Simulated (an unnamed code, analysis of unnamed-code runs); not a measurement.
# Migration in SrAl2S4 (Cccm): V_S hop (3.3 Å), charge +2, part 4 of 4

Wanted: path and barrier of a jump of S in SrAl2S4 (Cccm) at charge +2. The case: V_S hop (3.3 Å), in a cell of 56 host atoms with 1 S taken out.

unnamed code; plane-wave PAW DFT, PBEsol; nudged elastic band between two relaxed defect structures at fixed charge in a uniform background.

So far, barrier forward (eV): step 4 (nudged elastic band, charge +2) 1.85.

## (5) Single point at the top of the path, PBEsol

A single point at the top of the band gives the levels near the gap and the populations there.

This step: plane-wave PAW DFT, PBEsol; single point of a defect supercell on a structure of the PBEsol path.

qp2.top.probe/input.yaml reads:

```yaml
crystal:
  lattice:
    - [0.0, 10.36681651, 10.41477529]
    - [5.9170856, 0.0, 10.41477529]
    - [5.9170856, 10.36681651, 0.0]
  atoms:
    - { symbol: Sr, position: [0.38078336, 0.87725562, 0.12261264] }
    - { symbol: Sr, position: [0.39040118, 0.88658222, 0.6131213] }
[... 3 atom lines left out ...]
    - { symbol: Sr, position: [0.11321511, 0.60940757, 0.89030952] }
[... 3 atom lines left out ...]
    - { symbol: Al, position: [0.11866729, 0.88113833, 0.65928147] }
[... 1 atom line left out ...]
    - { symbol: Al, position: [0.62546924, 0.37433628, 0.61766225] }
    - { symbol: Al, position: [0.39514185, 0.60466404, 0.35713833] }
    - { symbol: Al, position: [0.38525829, 0.61455004, 0.8441116] }
[... 1 atom line left out ...]
    - { symbol: Al, position: [0.87853399, 0.12127402, 0.88603038] }
[... 12 atom lines left out ...]
    - { symbol: S, position: [0.2522117, 0.74758737, 0.75156867] }
[... 15 atom lines left out ...]
    - { symbol: S, position: [0.08063607, 0.08873428, 0.67757514] }
[... 1 atom line left out ...]
    - { symbol: S, position: [0.59302534, 0.57632136, 0.65654786] }
[... 5 atom lines left out ...]
    - { symbol: S, position: [0.42349018, 0.40677964, 0.82609286] }
[... 1 atom line left out ...]
    - { symbol: S, position: [0.91106535, 0.91917989, 0.84713804] }
total_charge: 2
basis:
  ecutwfc: 420
  xc_grid: 2
hamiltonian:
  xc: pbesol
kpoints:
  mp_grid: { grid: [1, 1, 1] }
scf:
  occupations: { method: fixed }
  max_iter: 80
output:
  forces: true
  eigenvalues: true
  eigenstates: { localisation: true }
  populations: true
  write_density: true
  write_potential: true
  volumetric_format: npy
  elf: true
checkpoint:
  write: "../qp2.top.probe.run"
  compress: false
  write_wavefunctions: false
  write_every: 100000
```

Launch:

```console
$ dft run input.yaml --threads 4 --pin off --max-ram 7536MiB --backend cpu --events-out ev --progress --plain --runs-dir out
```

Numbers of over 12 decimals in the logs are rounded to 6 here.

Log:

```text
[...]
Warning: the atoms were moved onto the symmetric positions of the space group found under crystal.symmetry.tolerance 1.0e-5 (fractional; [...]
[...]
Crystal: 55 atoms, lattice volume = 1277.713 Å³
Basis set: ecut = 420 eV, 24919 PW (Γ), exchange–correlation on 200×162×160 points (8 copies of the dense FFT grid, shifted against one another)
Bands: 211, of which v1, the nominal top of the filled ones, is band 156 counted from 1 (155 counted from 0)
Symmetry: 2 space group operations
[...]
k-points: 1
[...]
SCF iter   1: F=—  HF=-63851.380810 eV  |F-HF|=—  |Δ(HF+E_count)|=         —  Δρ=4.15e-3  dr2=8.35e-1  ethr=1.77e-3  ⟨swp⟩=5.0  Hψ=798  notcnv=0  defer=52
[...]
SCF iter   9: F=-63851.084917 eV  HF=-63851.084916 eV  |F-HF|=4.74e-8  |Δ(HF+E_count)|=   8.68e-7  Δρ=1.36e-6  dr2=4.56e-8  ethr=3.21e-11  ⟨swp⟩=30.0  Hψ=2589  notcnv=0
[...]
[... 12 atoms left out ...]
  atom  29  S      0.00143135    -0.01134607     0.00000000
  [... 15 atoms left out ...]
  atom  45  S      0.00071900    -0.00181742    -0.00140538
  [... 1 atom left out ...]
  atom  47  S      0.00305506    -0.00446946     0.00408385
  [... 5 atoms left out ...]
  atom  53  S      0.00305506    -0.00446946    -0.00408385
  [... 1 atom left out ...]
  atom  55  S      0.00071900    -0.00181742     0.00140538
  max |Σ_I F_I| component: 1.37e-5 eV/Å
--- Band table (eV) ---
[...]
--- Löwdin populations: 55 sites ---
  site symbol       q [e]
     0     Sr      8.2901
     1     Sr      8.2890
  [... 3 atoms left out ...]
     5     Sr      8.2890
  [... 3 atoms left out ...]
     9     Al      2.4357
  [... 3 atoms left out ...]
    13     Al      2.4356
  [... 1 atom left out ...]
    15     Al      2.4272
  [... 12 atoms left out ...]
    28      S      6.6780
  [... 15 atoms left out ...]
    44      S      6.5281
  [... 1 atom left out ...]
    46      S      6.5280
  [... 5 atoms left out ...]
    52      S      6.5280
  [... 1 atom left out ...]
    54      S      6.5281
  spilling = 0.012360 (of n_electrons = 312.000000)
[key lines of the parts left out:]
SCF converged after 9 iterations
Free energy (F): -63851.084917 eV
Fermi energy:    4.389094 eV
```

Elapsed: 12 s, on 4 threads of Arm Neoverse V2, shared host; peak memory 1.3 GiB.

This step gave:

```yaml
free_energy: -63851.0849 eV
```

From eigenstates.tsv, first k-point; energies on the run's zero. The participation number counts the atoms that a state is spread over, of 55; bands count from 0.

```csv
spin,band,energy (eV),occupation,participation,largest share on,share
both,150,4.058,2.00,35.7,S30,0.04
both,151,4.094,2.00,24.5,S30,0.06
both,152,4.157,2.00,32.6,S27,0.05
both,153,4.270,2.00,26.6,S27,0.05
both,154,4.298,2.00,12.6,S29,0.19
both,155,4.389,2.00,24.7,S29,0.06
both,156,6.655,0.00,10.1,Al13,0.19
both,157,7.139,0.00,6.7,Al9,0.26
both,158,7.321,0.00,13.9,Al10,0.15
both,159,8.209,0.00,37.7,Sr1,0.06
both,160,8.323,0.00,43.2,Sr3,0.05
```

Under PBEsol at the zone centre alone, the highest filled state is spread over 25 of 55 atoms, and the lowest empty one, 2.27 eV above it, is spread over 10 of 55 atoms.

Löwdin populations of the atoms near the centre, and their excess over far atoms of the same element, which can also hold differences between inequivalent host sites (the log counts sites from 0):

```csv
atom,distance from the centre (Å),electrons,excess
S29,0.06,6.678,0.124
Al10,2.29,2.436,-0.004
Al14,2.41,2.436,-0.004
Sr2,2.89,8.289,-0.010
Sr6,2.89,8.289,-0.010
S45,3.43,6.528,-0.026
S55,3.44,6.528,-0.026
S47,3.52,6.528,-0.026
```

Valence density in the ac plane at fractional y = 0.751, through the centre, with atoms of S within 0.45 Å of it. It is the smooth field of the valence electrons, not physical close to the nuclei.

Ten even steps from '0' (0.0 e/Å³) to '9' (1.2 e/Å³), each cell a mean:
```
00000000001122210000000001234431111000000
00000000000011100000000000135663210000000
00000011111000000000000000013675310000000
00000124553210000000000000001244321000000
00000126988631000000000000000011110000000
00000014862773100000000000000000000000000
00000002486696200000000000000000000000000
00000000136786310000000000011222100000000
00000000011233210000000000011355421000000
00000000000001000001100000001246642100000
00000111110000000000000000001123543200000
00000134431100000000000000111111222110000
00000136875210000000000000134432111100000
11100025899631000000000000135664210000000
01110002478742000000000000013676421000000
00100000124432100000000000001244421000000
00000000000111100000000000000011111000000
00000000000000000000000000000000000000000
00000000000000000000000000001100000000000
00000011222100000000000000012222100000000
00000012466421000111000000012455420000000
00000001379963100111100000001356642000000
00000000137986310001100000001124543100000
00000000013465310000000000111112222100000
```
Columns run along a (14.7 Å), rows up along c (11.9 Å). Atoms in or near the plane, at fractional coordinates: S at (0.25, 0.75).

ELF in the ac plane at fractional y = 0.751, through the centre, with atoms of S within 0.45 Å of it. It is the smooth field of the valence electrons, not physical close to the nuclei.

Ten even steps from '0' (0.01) to '9' (0.89), each cell a mean:
```
10000010125677764100000037888864234421000
11000344322345431000000016899998521110000
00000478764322210001221002589999962100000
11000489998742100001343100136899984100001
12100389867885211000134310001256764110000
01211158830588411110012220000001221111110
00011136883389720011100111124432000001221
20000113688899840001110001147887531000233
21000112357889841000000000137999986300023
10000233323456640012100000114799998741001
00012567653211210002210001332358898862000
00015888876420000000100014665433577763000
11003899888753000000000015888864234431000
13210499988985200011100015899998631110000
01220048999997410012431001589999973100000
10010003688997510001343100136899985100001
22100000024666310000123210001256774210001
01110000000122100000011210001001232101100
00001124432000000011100111135532000001121
10000147877531000001110001247887531000133
32000147999886201221000000147999986300023
22100036899999720243100000124899998730001
00000014789899971023200012332368888851000
00000001467889985100100025665434577751000
```
Columns run along a (14.7 Å), rows up along c (11.9 Å). Atoms in or near the plane, at fractional coordinates: S at (0.25, 0.75).

Electrostatic potential energy in the ac plane at fractional y = 0.751, through the centre, with atoms of S within 0.45 Å of it. With pseudopotentials it is smooth inside the atoms' cores, unlike the true potential.

Ten even steps from '0' (-10 eV) to '9' (10 eV), each cell a mean:
```
67789999888777899998888899865667788999877
66678999887778899999999999863145678999987
76678888887767899999999999985224567899988
87778875336776789999999999998756667789998
98888872000267788999999999999998888899999
99988885000016888999999999999999999999999
99998877400002788889999999889999999999999
99998876652002788778899998877778999999999
99999876667767887766789998765554579999999
99999987667888988765678999876543247999999
89999988777889998876567899987665556899988
78899875567888999887677899988777777899887
66788861003788999998888899876667788999876
55567873000368899999998999973135678999987
65556787410157889999999999986213567899988
87666788864467889999999999999755677889998
98877788998888888999999999999998888899999
99888888999988888899999999999999999999999
99998888889998887888999999889999999999999
99998887777888876677899998877778999999999
99999877521468876556789998766544589999999
99999887620016887544578999876542258999999
89999988761001788765567899987765557899888
78899998886423689877667899888777778999887
```
Columns run along a (14.7 Å; values clipped at the 3rd and 97th percentile), rows up along c (11.9 Å). Atoms in or near the plane, at fractional coordinates: S at (0.25, 0.75).

The distance between the highest filled and the lowest empty level goes from 2.55 eV at the start to 2.27 eV at the top.

## (6) Outcome

- barrier forward: 1.85 eV (in doubt, see below)
- barrier backward: 1.85 eV
- end less start: 0.00 eV
- hop length: 3.02 Å
- band iterations, as the log counts them: 16

What this shows: The top of the band lies 1.85 eV above the start and 1.85 eV above the end, which are alike in energy and neighbours. In at least one step between neighbouring images a covalent bond changes partner or an atom goes far. The images sample such a step coarsely, so the top may lie higher. No image-charge correction is applied; it largely cancels along a path if the charge stays localised alike. Limits: sampling at the zone centre alone can move energies of charged and open-shell states by tenths of an eV or more in cells of this size.

[Logs are printed without paths, hosts, clocks, repeated set-up lines and the standing remarks that a program may print on its own settings, such as how far it seeks lower states.]

[Hosts, paths, dates, database ids (printed as entryN), source tags and the programs' standing remarks are cut or masked in the printed files.]
